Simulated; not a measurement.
# Bands by layer and vacuum level of the (100) face of hcp Zn (14-atom slab)

How far below the vacuum do the levels of the (100) face of hcp Zn (14-atom slab) lie, and where along the normal do they sit?

Program: an electronic-structure code. Level of theory: DFT, PBEsol, plane-wave PAW, default files, scalar-relativistic. Results are calculated unless marked as measured.

The database entry behind the starting cell differs from later determinations by our own check (about 0.3 % long), so it need not match the best structure at ambient conditions.

### 1. Starting point

Symmetry: P6_3/mmc, No. 194, hexagonal system. Conventional cell: a = 2.670 Å, b = 2.670 Å, c = 4.966 Å, α = 90.00°, β = 90.00°, γ = 120.00°. Nearest to Zn lie 12 Zn at 2.67 to 2.92 Å.

### 2. The crystal that the slab is cut from

The crystal itself, as given and without relaxation, is the reference for what the surface changes.

Input file input.yaml:

```yaml
crystal:
  lattice:
    - [2.67, 0.0, 0.0]
    - [-1.335, 2.3122878281, 0.0]
    - [0.0, 0.0, 4.966]
  atoms:
    - { symbol: Zn, position: [0.6666666667, 0.3333333333, 0.75] }
    - { symbol: Zn, position: [0.3333333333, 0.6666666667, 0.25] }
kpoints:
  mp_grid: { grid: [12, 12, 6] }
scf:
  occupations: { method: fermi_dirac, width: 0.05 }
  n_extra_bands: 4
hamiltonian:
  xc: pbesol
  pseudopotentials: { kind: paw }
output:
  forces: true
  stress: true
```

On the command line:

```bash
> dft run input.yaml --threads 4 --pin off --max-ram 12288MiB --backend cpu --events-out ev --progress --plain --runs-dir out
```

Numbers of over 12 decimals in the logs are rounded to 6 here.

Output:

```text
scf.n_extra_bands = 4 over 12 filled bands (N_el = 24.0): the run solves 16 bands
Engine: dft, x86_64-unknown-linux-gnu
Pseudopotentials: kind: paw
Pseudopotential: Zn, paw, valence charge 12, recommended cutoff 420 eV (normal), Zn.paw
Functional definition: PBEsol
  exchange = pbesol_x
  correlation = pbesol_c
Crystal: 2 atoms, lattice volume = 30.659 Å³
Basis set: ecut = 420 eV, 623 PW (Γ), exchange–correlation on 36×36×72 points (8 copies of the dense FFT grid, shifted against one another)
Bands: 16, of which v1, the nominal top of the filled ones, is band 12 counted from 1 (11 counted from 0)
Symmetry: 24 space group operations
Space group: P63/mmc (ITA 194), of the structure as read, at distance tolerance 3.1e-5 Å
k-points: 76 of 864
Non-local potential: Zn, projectors of the file, l = 0: 2, l = 1: 2, l = 2: 3, l = 3: 1
PAW form: soft (Blöchl's): semilocal exchange-correlation on the pseudo side does not see the compensation charge
PAW frozen core: Zn, regenerated for the run's functional, and the local potential with it (the file was generated under x = pbe(κ = 0.804, μ = 0.219515), c = pbe(β = 0.066725))
PAW one-centre angular grid: Zn, 590 points (default); XC on 64 Gauss nodes
Initial density: superposition of atomic densities (neutral atoms: chi_scale 0, normalization atom), corrected by the library's trained network
Initial wavefunctions: pseudopotential atomic-orbital guess
Functional: x = pbesol(κ = 0.804, μ = 0.123457), c = pbesol(β = 0.046)
SCF iter   1: F=—  HF=-6561.754608 eV  |F-HF|=—  |Δ(HF+E_count)|=         —  Δρ=4.90e-3  dr2=3.88e-3  ethr=1.77e-3  ⟨swp⟩=5.1  Hψ=6057  notcnv=0
preconditioner: auto → none  [metal: Δε(μ)=0.099 eV  Ē_g=12.938 eV  σ=0.050 eV  W_gap=0.41  n_scr=4 (ndim 8)  ℏωp=32.9 eV  f_vac=0.000  D(μ)=0.49/eV (n_scr^D=2)  sad-step TF]
SCF iter   2: F=—  HF=-6561.753688 eV  |F-HF|=—  |Δ(HF+E_count)|=   9.20e-4  Δρ=6.55e-4  dr2=6.72e-5  ethr=1.62e-5  ⟨swp⟩=2.0  Hψ=3016  notcnv=0
SCF iter   3: F=—  HF=-6561.753457 eV  |F-HF|=—  |Δ(HF+E_count)|=   2.31e-4  Δρ=5.83e-4  dr2=6.11e-5  ethr=2.80e-7  ⟨swp⟩=2.1  Hψ=2156  notcnv=0
SCF iter   4: F=—  HF=-6561.753436 eV  |F-HF|=—  |Δ(HF+E_count)|=   2.11e-5  Δρ=6.75e-5  dr2=4.07e-7  ethr=2.55e-7  ⟨swp⟩=2.6  Hψ=2191  notcnv=0
iter 5 did not close the SCF: its close was put off for the readings that it lacked (scf_convergence_deferred on its scf_iter line)
SCF iter   5: F=-6561.753436 eV  HF=-6561.753436 eV  |F-HF|=2.33e-9  |Δ(HF+E_count)|=   8.28e-7  Δρ=1.34e-5  dr2=2.41e-8  ethr=1.70e-9  ⟨swp⟩=2.2  Hψ=2209  notcnv=0
SCF iter   6: F=-6561.753436 eV  HF=-6561.753436 eV  |F-HF|=4.90e-9  |Δ(HF+E_count)|=   1.56e-8  Δρ=6.02e-6  dr2=5.65e-9  ethr=1.00e-10  ⟨swp⟩=2.5  Hψ=4853  notcnv=0
SCF 1 converged in 6 iterations: F = -6561.753436 eV  dr2 = 5.65e-9
  greatest PAW one-centre occupation: 0.981 electrons in one spin orbital (limit 2), on the Zn atom at site 1 (counted from 0), in its partial waves of l = 2
SCF converged after 6 iterations
Free energy (F): -6561.753436 eV
Harris-Foulkes:  -6561.753436 eV  (|F-HF|=4.90e-9)
Internal energy: -6561.749096 eV  (E = F + TS)
E sigma→0 (E₀):  -6561.751266 eV
Entropy (-TS):   -0.004341 eV (-2.170 meV/atom)
Fermi energy:    10.845607 eV
--- Per-component energies (eV) ---
  E_band       = 91.383224
  E_kinetic    = 262.028503
  E_local      = -3087.398153  (includes V_loc(G=0)·N_el)
  E_nonlocal   = 1223.678774
  E_hartree    = 1290.728129
  E_xc         = -272.314908
  E_vxc        = -106.169531  (∫ρ·V_xc dr)
  E_paw        = -3575.767786  (= ΣΔE_a)
  E_vpaw       = -782.217168  (= ΣTr[D̂ρ^β])
  E_aug_tail   = -0.000742  (compensation charges beyond the density's cutoff)
  E_ewald      = -2404.297622
  E_core_change = 1.594710  (= ΣΔE_core)
  E_smearing   = -0.004341  (= −TS)
  E_closure    = -0.000000  (closes the sum)
  Σ components = -6561.753436   (vs F -6561.753436, Δ=0.00e0)
--- Forces (eV/Å), atoms counted from 1 ---
  atom   1  Zn    -0.00000000    -0.00000000    -0.00000000
  atom   2  Zn     0.00000000     0.00000000     0.00000000
  max |Σ_I F_I| component: 1.85e-17 eV/Å
--- Stress (GPa, compression-positive) ---
       -8.001887      -0.000000       0.000000
       -0.000000      -8.001887       0.000000
        0.000000       0.000000      -0.958770
  P = ⅓ Tr σ = -5.6542 GPa (-56.542 kbar)
```

The job ended after 0.58 s (4 threads of Intel Xeon 6975P-C (Granite Rapids), shared host; peak memory 0.36 GiB; 1.5 s of CPU time).

Numbers from this step:

```
free energy             : -6561.7534 eV
energy at zero smearing : -6561.7513 eV
smearing term TS        : 0.004341 eV
Fermi energy            : 10.85 eV
symmetry operations     : 24
pressure                : -5.654 GPa
```

At this lattice the functional leaves a pressure of -5.7 GPa, which narrows the bands against the functional's own equilibrium.

The run ends at a pressure of -5.65 GPa.

### 3. Relaxation

System of this step: Zn. The cell holds 14 atoms: 14 Zn. Its edges and angles: a = 2.670 Å, b = 4.966 Å, c = 27.644 Å, α = 90.0°, β = 90.0°, γ = 90.0°. It derives from Zn. How the cell was made: stoichiometric; both faces alike. Regions: L1, 1 atom (1 Zn); L2, 1 atom (1 Zn); L3, 1 atom (1 Zn); mid, 2 atoms (2 Zn); rest, 9 atoms (9 Zn). Vacuum lies along c.

Levels and vacuum steps follow bond lengths, so the atoms are relaxed first. 6 atoms are held to stand for the bulk.

Input file input.yaml:

```yaml
crystal:
  lattice:
    - [2.67, 0.0, 0.0]
    - [0.0, 4.966, 0.0]
    - [0.0, 0.0, 27.644489578]
  atoms:
    - { symbol: Zn, position: [0.75, 0.25, 0.764871767] }
    - { symbol: Zn, position: [0.25, 0.75, 0.736990528] }
    - { symbol: Zn, position: [0.25, 0.25, 0.681228051] }
    - { symbol: Zn, position: [0.75, 0.75, 0.653346812] }
    - { symbol: Zn, position: [0.75, 0.25, 0.597584335] }
    - { symbol: Zn, position: [0.25, 0.75, 0.569703096] }
    - { symbol: Zn, position: [0.25, 0.25, 0.513940619] }
    - { symbol: Zn, position: [0.75, 0.75, 0.486059381] }
    - { symbol: Zn, position: [0.75, 0.25, 0.430296904] }
    - { symbol: Zn, position: [0.25, 0.75, 0.402415665] }
    - { symbol: Zn, position: [0.25, 0.25, 0.346653188] }
    - { symbol: Zn, position: [0.75, 0.75, 0.318771949] }
    - { symbol: Zn, position: [0.75, 0.25, 0.263009472] }
    - { symbol: Zn, position: [0.25, 0.75, 0.235128233] }
kpoints:
  mp_grid: { grid: [12, 6, 1] }
scf:
  occupations: { method: fermi_dirac, width: 0.05 }
  n_extra_bands: 12
hamiltonian:
  xc: pbesol
  pseudopotentials: { kind: paw }
output:
  forces: true
  write_potential: true
  volumetric_format: []
relax:
  f_tol: 0.03
  max_steps: 45
  constraints: [{ sites: [4, 5, 6, 7, 8, 9] }]
```

Output:

```text
[...]
Crystal: 14 atoms, lattice volume = 366.544 Å³
Basis set: ecut = 420 eV, 7225 PW (Γ), exchange–correlation on 36×72×384 points (8 copies of the dense FFT grid, shifted against one another)
Bands: 96, of which v1, the nominal top of the filled ones, is band 84 counted from 1 (83 counted from 0)
Symmetry: 8 space group operations
[...]
k-points: 28 of 72
[...]
SCF iter   1: F=—  HF=-45930.618134 eV  |F-HF|=—  |Δ(HF+E_count)|=         —  Δρ=3.11e-3  dr2=3.37e-2  ethr=1.77e-3  ⟨swp⟩=11.9  Hψ=14843  notcnv=0  defer=44
[...]
SCF iter   6: F=-45930.621333 eV  HF=-45930.621341 eV  |F-HF|=8.42e-6  |Δ(HF+E_count)|=   2.04e-6  Δρ=4.92e-5  dr2=7.62e-6  ethr=1.11e-8  ⟨swp⟩=11.2  Hψ=32325  notcnv=0
SCF 1 converged in 6 iterations: F = -45930.621333 eV  dr2 = 7.62e-6
[...]
relax step   1: F+E_penalty+E_count = -45930.62133294 eV  Δ(F+E_penalty+E_count) = +0.000e0 eV  max|allowed force component| = 2.940e-1 eV/Å  Δτ_max = 0.0000 Å  (6 SCF iters, dr2 threshold 2.25e-5 eV, accepted)
[...]
iter 1 solved again at ethr=1.25e-5 eV; its pass at ethr=3.10e-3 eV (dr2=2.11e-2 eV) is discarded
[...]
SCF iter   6: F=-45930.736746 eV  HF=-45930.736749 eV  |F-HF|=2.45e-6  |Δ(HF+E_count)|=   2.50e-6  Δρ=2.88e-5  dr2=2.02e-6  ethr=3.22e-9  ⟨swp⟩=13.3  Hψ=33646  notcnv=0
SCF 2 converged in 6 iterations: F = -45930.736746 eV  dr2 = 2.02e-6
relax step   2: F+E_penalty+E_count = -45930.73674621 eV  Δ(F+E_penalty+E_count) = -1.154e-1 eV  max|allowed force component| = 1.604e-1 eV/Å  Δτ_max = 0.1410 Å  (6 SCF iters, dr2 threshold 5.40e-6 eV, accepted)
SCF iter   1: F=—  HF=-45930.787497 eV  |F-HF|=—  |Δ(HF+E_count)|=         —  Δρ=3.06e-3  dr2=3.05e-2  ethr=1.89e-4  ⟨swp⟩=7.0  Hψ=10684  notcnv=0  defer=89
[...]
SCF iter   7: F=-45930.779488 eV  HF=-45930.779488 eV  |F-HF|=9.17e-10  |Δ(HF+E_count)|=   8.90e-7  Δρ=5.10e-6  dr2=9.28e-8  ethr=9.58e-10  ⟨swp⟩=12.6  Hψ=31897  notcnv=0
SCF 3 converged in 7 iterations: F = -45930.779488 eV  dr2 = 9.28e-8
relax step   3: F+E_penalty+E_count = -45930.77948849 eV  Δ(F+E_penalty+E_count) = -4.274e-2 eV  max|allowed force component| = 5.658e-2 eV/Å  Δτ_max = 0.1337 Å  (7 SCF iters, dr2 threshold 1.61e-6 eV, accepted)
[...]
relax step   4: F+E_penalty+E_count = -45930.78025429 eV  Δ(F+E_penalty+E_count) = -7.658e-4 eV  max|allowed force component| = 4.314e-2 eV/Å  Δτ_max = 0.0630 Å  (7 SCF iters, accepted)
SCF iter   1: F=—  HF=-45930.782654 eV  |F-HF|=—  |Δ(HF+E_count)|=         —  Δρ=6.14e-4  dr2=1.17e-3  ethr=7.01e-6  ⟨swp⟩=4.3  Hψ=7839  notcnv=0  defer=90
[...]
SCF iter   6: F=-45930.782246 eV  HF=-45930.782246 eV  |F-HF|=8.14e-8  |Δ(HF+E_count)|=   1.41e-7  Δρ=5.16e-6  dr2=5.87e-8  ethr=5.95e-11  ⟨swp⟩=11.8  Hψ=27327  notcnv=0
SCF 5 converged in 6 iterations: F = -45930.782246 eV  dr2 = 5.87e-8
relax step   5: F+E_penalty+E_count = -45930.78224565 eV  Δ(F+E_penalty+E_count) = -1.991e-3 eV  max|allowed force component| = 1.062e-3 eV/Å  Δτ_max = 0.0298 Å  (6 SCF iters, accepted)
NSCF: frozen V_eff on 28 k-points
the band table was solved once a step of the walk had ended and its energy, with any forces and stress, was formed, with the checks that follow a solve (14171 applications of the Hamiltonian). They found nothing against the state; the energy, forces and stress were not computed again (output.eigenvalues in the input reference)
WARN: The output density's exchange-correlation potential varies sharply where the density is thin. Do not read a vacuum level from v_tot or v_xc, or from such a field of the output density. On a cell that repeats whose density bears no net charge and no dipole along the vacuum's axis use v_es (v_loc + v_h of the components); under efield.dipole_correction with no amplitude use v_es + v_field, which holds any externa [...]
SCF converged after 6 iterations
Free energy (F): -45930.782246 eV
[...]
Internal energy: -45930.751883 eV  (E = F + TS)
E sigma→0 (E₀):  -45930.767064 eV
Entropy (-TS):   -0.030362 eV (-2.169 meV/atom)
Fermi energy:    4.498534 eV
[...]
--- Forces (eV/Å), atoms counted from 1 ---
  atom   1  Zn     0.00000000     0.00000000     0.00053496
  atom   2  Zn    -0.00000000     0.00000000     0.00068331
  atom   3  Zn     0.00000000     0.00000000     0.00106206
  atom   4  Zn    -0.00000000     0.00000000    -0.00038488
  atom   5  Zn    -0.00000000    -0.00000000    -0.52822401
  atom   6  Zn     0.00000000    -0.00000000     0.11477905
  atom   7  Zn     0.00000000     0.00000000    -0.03506615
  atom   8  Zn     0.00000000     0.00000000     0.03506615
  atom   9  Zn     0.00000000     0.00000000    -0.11477905
  atom  10  Zn     0.00000000     0.00000000     0.52822401
  atom  11  Zn     0.00000000    -0.00000000     0.00038488
  atom  12  Zn     0.00000000     0.00000000    -0.00106206
  atom  13  Zn    -0.00000000     0.00000000    -0.00068331
  atom  14  Zn    -0.00000000    -0.00000000    -0.00053496
  max |Σ_I F_I| component: 1.46e-17 eV/Å
--- Band table (eV; the first three rows and the last of 28) ---
  k-point 0: bands = [... 80 lower, 1.7579, 2.2296, 2.4027, 2.4440, 2.9390, 3.4561, 3.8474, 4.2522, ... 8 higher]
  k-point 1: bands = [... 80 lower, 1.3180, 2.2235, 2.5861, 3.4574, 3.5763, 3.9790, 4.5647, 4.5968, ... 8 higher]
  k-point 2: bands = [... 80 lower, 0.7089, 1.5927, 2.1447, 3.0345, 3.7822, 4.5933, 6.0256, 6.1844, ... 8 higher]
  k-point 27: bands = [... 80 lower, 2.8169, 2.8169, 3.2610, 3.2610, 4.8263, 4.8263, 5.1946, 5.1946, ... 8 higher]
--- Relaxed structure (5 steps of the walk, 5 accepted, 0 SCFs on fresh bases) ---
  F+E_penalty+E_count = -45930.78224565 eV   max|allowed force component| = 1.062e-3 eV/Å
  atoms:
    - { symbol: Zn, position: [0.750000, 0.250000, 0.756135] }
    - { symbol: Zn, position: [0.250000, 0.750000, 0.743128] }
    - { symbol: Zn, position: [0.250000, 0.250000, 0.675751] }
    - { symbol: Zn, position: [0.750000, 0.750000, 0.655610] }
    - { symbol: Zn, position: [0.750000, 0.250000, 0.597584335] }
    - { symbol: Zn, position: [0.250000, 0.750000, 0.569703096] }
    - { symbol: Zn, position: [0.250000, 0.250000, 0.513940619] }
    - { symbol: Zn, position: [0.750000, 0.750000, 0.486059381] }
    - { symbol: Zn, position: [0.750000, 0.250000, 0.430297] }
    - { symbol: Zn, position: [0.250000, 0.750000, 0.402415665] }
    - { symbol: Zn, position: [0.250000, 0.250000, 0.344390] }
    - { symbol: Zn, position: [0.750000, 0.750000, 0.324249] }
    - { symbol: Zn, position: [0.750000, 0.250000, 0.256872] }
    - { symbol: Zn, position: [0.250000, 0.750000, 0.243865] }
```

Elapsed: 55 s, on 4 threads; peak memory 1.5 GiB; 3.5 min of CPU time.

Relaxation path:

| step | energy less that of the first step (eV) | largest force component (eV/Å) |
| --- | --- | --- |
| 1 | 0.0000 | 0.2940 |
| 2 | -0.1154 | 0.1604 |
| 3 | -0.1582 | 0.0566 |
| 4 | -0.1589 | 0.0431 |
| 5 | -0.1609 | 0.0011 |

Forces are held to the 8 operations that the run works with; a distortion that breaks them can't arise in this run.

The atoms that moved most (Å):

| atom | dx | dy | dz | length |
| --- | --- | --- | --- | --- |
| Zn1 | 0.000 | 0.000 | -0.242 | 0.242 |
| Zn14 | 0.000 | 0.000 | 0.242 | 0.242 |
| Zn2 | 0.000 | 0.000 | 0.170 | 0.170 |
| Zn13 | 0.000 | 0.000 | -0.170 | 0.170 |
| Zn3 | 0.000 | 0.000 | -0.151 | 0.151 |
| Zn12 | 0.000 | 0.000 | 0.151 | 0.151 |
| Zn11 | 0.000 | 0.000 | -0.063 | 0.063 |
| Zn4 | 0.000 | 0.000 | 0.063 | 0.063 |

Numbers from this step:

```
free energy               : -45930.7822 eV
energy at zero smearing   : -45930.7671 eV
smearing term TS          : 0.03036 eV
Fermi energy              : 4.499 eV
symmetry operations       : 8
work function, upper face : 4.342 eV
work function, lower face : 4.342 eV
```

The relaxation ends 11 meV an atom lower, with a largest force component of 0.0011 eV/Å on the free atoms.

(Continued in part 2 of 3.)

[Logs are printed without paths, hosts, clocks, repeated set-up lines and the standing remarks that a program may print on its own settings, such as how far it seeks lower states.]

[Hosts, paths, dates, database ids (printed as entryN), source tags and the programs' standing remarks are cut or masked in the printed files.]

[Maps of the electrostatic potential energy from the program leave out the sawtooth potential of an applied field or a dipole correction, so their vacuum need not be flat; work functions include it.]
